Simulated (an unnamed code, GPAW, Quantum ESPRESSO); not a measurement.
# Simulated XPS, UPS and emission spectra of ZnAu, part 9 of 9

Aim: the valence spectrum of ZnAu from He I to hard X-rays, and which orbitals make each feature.

unnamed code, Quantum ESPRESSO 7.5 and GPAW 26.7.0; DFT, PBEsol, plane-wave PAW, default files, scalar-relativistic (the session's first sound run).

So far. Step 6 (Quantum ESPRESSO: self-consistent run): The run ends at a pressure of -2.58 GPa. Step 9 (Quantum ESPRESSO: bands): Of the bands kept, 2 cross the Fermi level on this path.

## (11) GPAW with atomic orbitals (continued)

Level of this step: DFT, PBEsol, PAW datasets of GPAW, numerical atomic orbitals (LCAO), scalar-relativistic (GPAW).

Electronic bands along the path, in eV, zero at the Fermi level; # counts the bands kept:

| point | #8 | #9 | #10 | #11 | #12 | #13 | #14 | #15 |
| --- | --- | --- | --- | --- | --- | --- | --- | --- |
| Γ | -5.58 | -3.91 | -3.91 | -3.91 | 5.16 | 5.16 | 5.16 | 8.81 |
| 0.47 of the way | -5.36 | -4.48 | -4.48 | -3.98 | 0.81 | 6.88 | 6.88 | 10.40 |
| X | -5.54 | -5.09 | -5.09 | -4.08 | -2.56 | 11.10 | 11.10 | 12.61 |
| 0.47 of the way | -5.38 | -4.68 | -4.16 | -3.62 | -2.45 | 5.71 | 5.72 | 10.98 |
| M | -4.24 | -4.24 | -3.35 | -2.07 | -2.07 | 0.72 | 2.37 | 10.74 |
| 0.53 of the way | -5.18 | -4.97 | -4.58 | -4.08 | 1.91 | 2.33 | 8.26 | 11.14 |
| Γ | -5.58 | -3.91 | -3.91 | -3.91 | 5.16 | 5.16 | 5.16 | 8.81 |
| 0.53 of the way | -5.31 | -4.60 | -4.60 | -4.10 | 2.74 | 3.35 | 3.35 | 9.17 |
| R | -6.59 | -3.30 | -3.30 | 1.52 | 3.54 | 5.78 | 5.78 | 5.78 |
| 0.53 of the way | -5.57 | -4.91 | -4.19 | -1.98 | -1.90 | 5.32 | 6.16 | 6.99 |
| X | -5.54 | -5.09 | -5.09 | -4.08 | -2.56 | 11.10 | 11.10 | 12.61 |
| jump to R | -6.59 | -3.30 | -3.30 | 1.52 | 3.54 | 5.78 | 5.78 | 5.78 |
| 0.47 of the way | -5.83 | -4.32 | -3.33 | 0.86 | 0.86 | 1.21 | 2.02 | 7.30 |
| M | -4.24 | -4.24 | -3.35 | -2.07 | -2.07 | 0.72 | 2.37 | 10.74 |

The DOS has structure finer than the step of the table below, so its rows give means over 0.5 eV, whole bins alone (the curve runs from -11.8 to 7.15 eV). Peaks (eV: height): -7.65: 14.3, -6.55: 3.38, -5.65: 5.27, -4.15: 6.43.

The DOS by E, zero at the Fermi level; means over each step:

E (eV), DOS (states/eV/cell) and a bar:
```
    -11.5        0.0 
    -11.0        0.0 
    -10.5        0.1 
    -10.0        0.2 
     -9.5        0.2 #
     -9.0        0.3 #
     -8.5        1.2 ###
     -8.0        7.4 ####################
     -7.5       11.1 ##############################
     -7.0        1.6 ####
     -6.5        1.9 #####
     -6.0        1.8 #####
     -5.5        4.6 ############
     -5.0        3.5 #########
     -4.5        3.8 ##########
     -4.0        3.8 ##########
     -3.5        1.1 ###
     -3.0        0.4 #
     -2.5        0.5 #
     -2.0        0.7 ##
     -1.5        0.6 ##
     -1.0        0.5 #
     -0.5        0.5 #
      0.0        0.5 #
      0.5        0.4 #
      1.0        0.4 #
      1.5        0.5 #
      2.0        0.7 ##
      2.5        0.7 ##
      3.0        0.8 ##
      3.5        0.7 ##
      4.0        0.6 ##
      4.5        0.7 ##
      5.0        0.7 ##
      5.5        0.7 ##
      6.0        0.8 ##
      6.5        0.6 ##
```

## (12) Cross-check between programs

Same cell, functional and SCF mesh; potentials, basis and cutoffs are each program's own. Levels count from each run's own zero. The LCAO run uses a double-zeta polarised basis, which isn't converged: its levels can miss those of plane waves by tenths of an eV or more, filled ones included.

| quantity | unnamed code | QE | GPAW | GPAW LCAO |
| --- | --- | --- | --- | --- |

## (13) Another try

In this try the input is made faulty on purpose, to show what that does.

This step: DFT, PBEsol, plane-wave PAW, default files, scalar-relativistic; changed: kpoints.mp_grid.kspacing = 0.3, scf.max_iter = 75 (unnamed code).

The input, input.yaml:

```yaml
crystal:
  lattice:
    - [3.147, 0.0, 0.0]
    - [0.0, 3.147, 0.0]
    - [0.0, 0.0, 3.147]
  atoms:
    - { symbol: Au, position: [0.0, 0.0, 0.0] }
    - { symbol: Zn, position: [0.5, 0.5, 0.5] }
kpoints:
  mp_grid: { grid: [12, 12, 12], kspacing: 0.3 }
scf:
  occupations: { method: fermi_dirac, width: 0.05 }
  n_extra_bands: 8
  max_iter: 75
hamiltonian:
  xc: pbesol
  pseudopotentials: { kind: paw }
output:
  forces: true
  stress: true
  dos:
    projected: true
    de: 0.05
    e_range: [-30, 12]
    nscf_kmesh: { grid: [20, 20, 20] }
```

Run with:

```
$ dft run input.yaml --threads 4 --pin off --max-ram 8192MiB --backend cpu --events-out ev --progress --plain --runs-dir out
```

Numbers of over 12 decimals in the logs are rounded to 6 here.

The log of the run:

```text
Error: invalid value for `kpoints.mp_grid.kspacing`: mutually exclusive with `grid` — set one or the other
```

Elapsed: 0.13 s, on 4 threads of Arm Neoverse V1, shared host; peak memory 0.088 GiB.

The program refused the input before any cycle.

The program's message: “Error: invalid value for `kpoints.mp_grid.kspacing`: mutually exclusive with `grid` — set one or the other”

The change that led to it: kpoints.mp_grid.kspacing = 0.3.

## (14) What came out

```json
{
 "least gap on the mesh and the path": "under 0.05 eV or none",
 "strongest listed peak within 13 eV of the zero, at 1486.7 eV": "7.6 eV binding, mostly Zn 3d",
 "strongest listed peak within 13 eV of the zero, at 21.2 eV": "4.0 eV binding, mostly Au 5d",
 "Au 5d centre of the filled part": "-4.88 eV (9.8 states an atom)",
 "Zn 3d centre of the filled part": "-7.34 eV (10.0 states an atom)",
 "PBEsol (3.6 s on 4 threads)": "no clear gap, highest Al Kα peak within 13 eV at 7.6 eV (Zn 3d)",
 "spin–orbit (40 s on 4 threads)": "no clear gap, highest Al Kα peak within 13 eV at 7.7 eV (Zn 3d)",
 "LDA (3.5 s on 4 threads)": "no clear gap, highest Al Kα peak within 13 eV at 4.0 eV (Au 5d)",
 "coarse-dos (1.6 s on 4 threads)": "no clear gap, highest Al Kα peak within 13 eV at 7.6 eV (Zn 3d)",
 "qe": "no clear gap, highest Al Kα peak within 13 eV at 4.1 eV (Au 5d)"
}
```

ZnAu is without a gap at the base level, and its valence spectrum changes with photon energy as the shells' cross sections do. At 21.2 eV the valence spectrum has its highest listed peaks within 10.8 eV at 4.0 eV (Au 5d), 4.6 eV (Au 5d), 5.3 eV (Au 5d), 6.4 eV (Au 5d) and 7.7 eV (Zn 3d). At 1486.7 eV the valence spectrum has its highest listed peaks within 11.8 eV at 4.0 eV (Au 5d), 4.6 eV (Au 5d), 5.4 eV (Au 5d), 6.4 eV (Au 5d) and 7.6 eV (Zn 3d). The shell named is the one with most of the intensity, cross sections included, not always the one with most states there. At 21.2 eV the area is led by Au 5d (85 %), at 5950 eV by Au 5d (89 %). Kohn–Sham levels aren't quasiparticle energies, so peak positions are approximate. Semilocal functionals underbind filled localised shells, so the Au 5d and Zn 3d peak should lie deeper in a measurement, and spin–orbit coupling splits d and f lines of heavy atoms. Each run has its own recipe for the spectra (widths, photon energies, in some runs the light), so peak heights and places can differ between runs for that reason too.

[Logs are printed without paths, hosts, clocks, repeated set-up lines and the standing remarks that a program may print on its own settings, such as how far it seeks lower states.]

[Hosts, paths, dates, database ids (printed as entryN), source tags and the programs' standing remarks are cut or masked in the printed files.]

[Maps of the electrostatic potential energy from the unnamed code leave out the sawtooth potential of an applied field or a dipole correction, so their vacuum need not be flat; work functions include it.]

[Peak lists hold at most the 14 tallest peaks of each spectrum; further lines can be left out.]
